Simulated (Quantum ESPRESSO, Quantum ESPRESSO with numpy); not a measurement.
# Carriers in CdBr2, part 2 of 2

Aim: where do the bands of CdBr2 have their extrema, how heavy are electrons and holes, and what Seebeck coefficient follows?

Quantum ESPRESSO 7.5; DFT LDA, scalar-relativistic, plane waves, GBRV ultrasoft pseudopotentials.

So far. Step 6 (Bands along a path): The path shows an indirect gap of 2.55 eV (valence top between Γ and S0, conduction bottom at Γ). The least direct gap is 2.79 eV. Step 9 (Effective masses): The refined gap is 2.549 eV, within a few meV of the value on the ground-state mesh.

The database entry behind the starting cell has ideal inner coordinates that were not refined, so it need not match the best structure at ambient conditions.

### 10. Transport from the interpolated bands

The bands are interpolated by star functions and summed on a fine mesh. With rigid bands and one relaxation time τ, the Seebeck coefficient is free of τ and the conductivities scale with it.

This step: DFT LDA, scalar-relativistic, plane waves, GBRV ultrasoft pseudopotentials (Quantum ESPRESSO with numpy post-processing).

Numbers from this step:

| Item | Value |
| --- | --- |
| hole density-of-states mass at 300 K | 8.04 m_e, all valleys |
| electron density-of-states mass at 300 K | 0.231 m_e, all valleys; rough where light |
| gap used | 2.549 eV |

Rigid bands, constant relaxation time; rows that the mesh does not resolve are left out; y agrees with x. Transport, by row, the first 40 of 48 rows:

```
T (K)  doping (cm^-3, + holes)  mu - E_VBM (eV)  S x (uV/K)  S z (uV/K)  sigma/tau x (1/(Ω m s))  sigma/tau z (1/(Ω m s))  kappa_e/tau x (W/(m K s))  kappa_e/tau z (W/(m K s))  S² sigma/tau x (W/(m K² s))  S² sigma/tau z (W/(m K² s))  R_H, B along z (cm³/C)  Lorenz number (1e-8 V²/K²)  conductivity mass (m_e)  minority/majority carriers  mean S with tau ~ 1/DOS (uV/K)
  300                 -1.00e21            3.308       -28.5       -28.2                  6.14e19                  5.84e19                    4.45e14                    4.23e14                      4.97e10                      4.65e10                -0.00626                        2.42                    0.467                    1.50e-56                            -6.5
  300                 -3.00e20            3.102       -28.6         -28                  2.42e19                  2.37e19                    1.88e14                    1.86e14                      1.98e10                      1.86e10                 -0.0208                         2.6                    0.352                    1.50e-52                            37.8
  300                 -1.00e20            2.853       -34.7       -34.8                  9.78e18                  9.70e18                    6.94e13                    6.93e13                      1.18e10                      1.17e10                 -0.0623                        2.37                    0.289                    6.60e-48                           -17.7
  300                 -3.00e19            2.691       -71.7       -71.7                  3.28e18                  3.25e18                    2.21e13                    2.20e13                      1.68e10                      1.67e10                  -0.209                        2.25                    0.259                    1.20e-44                           -43.7
  300                 -1.00e19            2.612        -130      -130.1                  1.15e18                  1.14e18                    7.09e12                    7.05e12                      1.95e10                      1.93e10                  -0.625                        2.06                    0.246                    7.50e-43                           -90.7
  300                 -3.00e18            2.561      -216.5      -216.1                  3.53e17                  3.50e17                    2.04e12                    2.02e12                      1.65e10                      1.63e10                   -2.09                        1.92                     0.24                    1.80e-41                          -170.6
  300                 -1.00e18            2.526      -305.5      -305.1                  1.18e17                  1.18e17                    6.65e11                    6.60e11                      1.11e10                      1.09e10                   -6.26                        1.87                    0.238                    2.10e-40                            -257
  300                 -1.00e17            2.464      -501.2      -500.9                  1.19e16                  1.18e16                    6.59e10                    6.52e10                       2.99e9                       2.96e9                   -62.5                        1.84                    0.237                    2.30e-38                          -451.6
  300                  1.00e17           0.2237       947.8       952.5                  1.92e15                  4.27e15                    1.02e10                    2.02e10                       1.72e9                       3.87e9                    54.1                        1.67                     1.04                    2.40e-38                           899.4
  300                  1.00e18           0.1641       749.4       754.1                  1.92e16                  4.27e16                    1.02e11                    2.02e11                      1.08e10                      2.43e10                    5.41                        1.67                     1.04                    2.40e-40                             701
  300                  3.00e18           0.1357       654.8       659.4                  5.75e16                  1.28e17                    3.05e11                    6.06e11                      2.47e10                      5.57e10                     1.8                        1.67                     1.04                    2.60e-41                           606.3
  300                  1.00e19           0.1044       551.1       555.7                  1.92e17                  4.27e17                    1.02e12                    2.02e12                      5.82e10                      1.32e11                   0.541                        1.67                     1.04                    2.40e-42                           502.7
  300                  3.00e19           0.0757       456.8       461.3                  5.74e17                  1.28e18                    3.05e12                    6.07e12                      1.20e11                      2.72e11                    0.18                        1.67                     1.04                    2.60e-43                           408.4
  300                  1.00e20           0.0435       354.2       358.2                  1.91e18                  4.26e18                    1.02e13                    2.03e13                      2.39e11                      5.47e11                  0.0541                        1.68                     1.05                    2.20e-44                           305.9
  300                  3.00e20           0.0119       262.8       265.5                  5.64e18                  1.27e19                    3.09e13                    6.10e13                      3.90e11                      8.98e11                   0.018                         1.7                     1.06                    2.20e-45                             215
  300                  1.00e21          -0.0297       170.6       167.8                  1.80e19                  4.15e19                    1.04e14                    2.04e14                      5.23e11                      1.17e12                 0.00539                        1.77                     1.09                    1.30e-46                           124.6
  600                 -1.00e21            3.298       -55.9         -54                  6.04e19                  5.74e19                    8.68e14                    8.22e14                      1.89e11                      1.67e11                -0.00631                        2.39                    0.475                    3.30e-28                             1.1
  600                 -3.00e20            3.075       -59.8         -58                  2.36e19                  2.32e19                    3.94e14                    3.82e14                      8.46e10                      7.79e10                 -0.0211                        2.77                     0.36                    8.20e-26                            27.5
  600                 -1.00e20            2.844       -70.3       -69.8                  9.58e18                  9.51e18                    1.35e14                    1.33e14                      4.74e10                      4.63e10                 -0.0627                        2.34                    0.295                    2.20e-23                           -33.8
  600                 -3.00e19            2.674      -130.1      -130.3                  3.18e18                  3.16e18                    3.95e13                    3.91e13                      5.38e10                      5.35e10                  -0.209                        2.07                    0.267                    1.90e-21                           -87.2
  600                 -1.00e19             2.58      -207.2      -207.4                  1.10e18                  1.09e18                    1.28e13                    1.27e13                      4.73e10                      4.69e10                  -0.627                        1.93                    0.257                    3.60e-20                          -158.2
  600                 -3.00e18            2.503      -303.9        -304                  3.35e17                  3.32e17                    3.76e12                    3.74e12                      3.10e10                      3.07e10                   -2.09                        1.87                    0.253                    5.20e-19                            -252
  600                 -1.00e18            2.442      -396.4      -396.5                  1.12e17                  1.11e17                    1.25e12                    1.24e12                      1.77e10                      1.75e10                   -6.27                        1.85                    0.252                    5.10e-18                          -343.6
  600                 -1.00e17            2.321      -593.9      -593.9                  1.13e16                  1.12e16                    1.24e11                    1.23e11                       3.97e9                       3.94e9                   -62.7                        1.84                    0.251                    5.30e-16                          -540.6
  600                  1.00e17           0.5027        1036        1022                  1.66e15                  3.55e15                    1.56e10                    2.66e10                       1.79e9                       3.70e9                    51.8                         1.4                     1.23                    5.30e-16                           990.9
  600                  1.00e18           0.3836       838.1       823.3                  1.66e16                  3.55e16                    1.56e11                    2.66e11                      1.17e10                      2.40e10                    5.18                         1.4                     1.23                    5.30e-18                           792.5
  600                  3.00e18           0.3268       743.4       728.7                  4.99e16                  1.06e17                    4.68e11                    7.97e11                      2.76e10                      5.65e10                    1.73                         1.4                     1.23                    5.90e-19                           697.9
  600                  1.00e19           0.2645       639.7       624.9                  1.66e17                  3.55e17                    1.56e12                    2.66e12                      6.81e10                      1.38e11                   0.518                         1.4                     1.23                    5.30e-20                           594.2
  600                  3.00e19           0.2074       545.1       530.3                  4.99e17                  1.06e18                    4.68e12                    7.97e12                      1.48e11                      2.99e11                   0.173                         1.4                     1.23                    5.90e-21                           499.7
  600                  1.00e20           0.1445       441.8       426.7                  1.66e18                  3.53e18                    1.56e13                    2.66e13                      3.24e11                      6.43e11                  0.0517                         1.4                     1.23                    5.20e-22                           396.6
  600                  3.00e20           0.0855       348.1       332.5                  4.95e18                  1.05e19                    4.67e13                    7.97e13                      6.00e11                      1.16e12                  0.0172                        1.41                     1.24                    5.50e-23                           303.7
  600                  1.00e21            0.016       247.8       230.2                  1.62e19                  3.40e19                    1.55e14                    2.65e14                      9.93e11                      1.80e12                 0.00509                        1.45                     1.27                    4.30e-24                           206.1
  900                 -1.00e21             3.28         -79       -76.3                  5.89e19                  5.58e19                    1.26e15                    1.18e15                      3.68e11                      3.25e11                -0.00639                        2.37                    0.487                    1.30e-18                              15
  900                 -3.00e20            3.041       -91.8         -89                  2.29e19                  2.24e19                    5.84e14                    5.62e14                      1.93e11                      1.77e11                 -0.0214                        2.82                    0.372                    9.40e-17                            13.6
  900                 -1.00e20            2.822      -110.3        -109                  9.23e18                  9.14e18                    2.07e14                    2.02e14                      1.12e11                      1.09e11                 -0.0634                        2.48                    0.306                    4.80e-15                           -49.8
  900                 -3.00e19            2.644      -178.6      -178.2                  3.04e18                  3.02e18                    5.88e13                    5.76e13                      9.70e10                      9.58e10                   -0.21                        2.14                    0.279                    1.60e-13                          -122.6
  900                 -1.00e19            2.529      -261.4      -261.2                  1.05e18                  1.04e18                    1.91e13                    1.87e13                      7.15e10                      7.08e10                  -0.631                        2.02                     0.27                    2.10e-12                          -203.9
  900                 -3.00e18            2.425      -360.8      -360.6                  3.18e17                  3.15e17                    5.65e12                    5.56e12                      4.14e10                      4.10e10                    -2.1                        1.97                    0.267                    2.70e-11                          -302.2
  900                 -1.00e18            2.336      -454.2        -454                  1.06e17                  1.05e17                    1.88e12                    1.85e12                      2.19e10                      2.17e10                   -6.31                        1.96                    0.266                    2.50e-10                          -395.3
  900                 -1.00e17            2.156        -652      -651.9                  1.06e16                  1.06e16                    1.87e11                    1.84e11                       4.53e9                       4.49e9                   -63.1                        1.95                    0.265                     2.50e-8                          -592.9
```

Mean of the diagonal. Table of Seebeck coefficient by p-type doping:

```
p-type doping (cm^-3)  300 K (μV/K)  600 K (μV/K)  900 K (μV/K)
               1.0e17           949          1032          1070
               1.0e18           751           833           872
               3.0e18           656           738           777
               1.0e19           553           635           674
               3.0e19           458           540           579
               1.0e20           356           437           475
               3.0e20           264           343           381
               1.0e21           170           242           278
```

The density of states has structure finer than the step of the table below, so its rows give means over 0.2 eV, whole bins alone (the curve runs from -1.5 to 4.04 eV). Peaks (eV: height): -0.80: 5.01, -0.24: 5.60.

Density of states against energy, zero at the valence-band maximum; means over each step:

```
energy (eV)  density of states (states/eV/cell)
       -1.4                                2.76
       -1.2                                2.47
       -1.0                                3.22
       -0.8                                4.56
       -0.6                                3.52
       -0.4                                4.90
       -0.2                                5.36
        0.0                                1.41
        0.2                                   0
        0.4                                   0
        0.6                                   0
        0.8                                   0
        1.0                                   0
        1.2                                   0
        1.4                                   0
        1.6                                   0
        1.8                                   0
        2.0                                   0
        2.2                                   0
        2.4                                   0
        2.6                              0.0125
        2.8                              0.0385
        3.0                              0.0622
        3.2                               0.270
        3.4                               0.526
        3.6                               0.822
        3.8                                1.30
```

Settings: bands on 12×12×12 points, 1086 star functions (5 a point), sums on 81×81×81; no shift of the gap.

The thermal density-of-states mass of electrons, 0.23 mₑ, agrees with 0.23 mₑ from the curvature and the valley count.

### 11. Summary of results

```json
{
  "gap": "2.549 eV, indirect",
  "valence-band maximum": "Γ–S0 at 0.51",
  "conduction-band minimum": "Γ",
  "electron masses (mₑ)": "0.228, 0.229, 0.229",
  "hole masses (mₑ)": "0.424, 1.98, 10.3",
  "hole valleys": "6",
  "Seebeck coefficient at 300 K, n-type 1e19 cm⁻³ (x, y, z)": "-130, -130, -130 µV/K",
  "Seebeck coefficient at 300 K, p-type 1e19 cm⁻³ (x, y, z)": "551, 551, 556 µV/K"
}
```

In words: CdBr2 has an indirect gap of 2.55 eV at this level, from Γ–S0 at 0.51 to Γ, with conductivity masses of 0.23 mₑ (from the curvature) for electrons and 1.0 mₑ for holes. The conduction valley is nearly isotropic. At 1e20 cm⁻³ and 300 K the power factor over τ is larger for holes, by a factor of 29; equal relaxation times are assumed, which favours heavy bands. Between 1e17 and 1e18 cm⁻³ the Seebeck coefficient of holes falls by 198 µV/K, the (k/e) ln 10 = 198 µV/K a decade of a non-degenerate gas. Semilocal functionals usually give gaps that are too small, and light masses that are too light along with them. Spin–orbit coupling is left out, which can shift and split bands of the heavier elements. If the crystal is layered, the relaxed spacing and all that follows from it lack the dispersion forces that bind the layers.

Wall times in the study that this comes from, which may hold more runs than are used here (Quantum ESPRESSO's pw.x, LDA, CdBr2, 3 atoms, cutoff 40 Ry), all on 4 MPI ranks of Arm Neoverse V1, shared host:

| run | k-mesh | dense mesh | runs | wall time |
| --- | --- | --- | --- | --- |
| SCF | 6×6×6 | – | 2 | 19 s each |
| cell relaxation | 6×6×6 | – | 1 | 4.3 min |
| states at fixed density | 12×12×12 | 12×12×12 | 1 | 90 s |
| bands at fixed density | – | – | 4 | 17 to 97 s each |

Each time is that of one step. Some steps read the files of earlier runs, which need not all be listed here.

[Launcher and loader lines and one remark on files are left out of these logs.]

[Logs are printed without paths, hosts, clocks, repeated set-up lines and the standing remarks that a program may print on its own settings, such as how far it seeks lower states.]

[Hosts, paths, dates, database ids (printed as entryN), source tags and the programs' standing remarks are cut or masked in the printed files.]
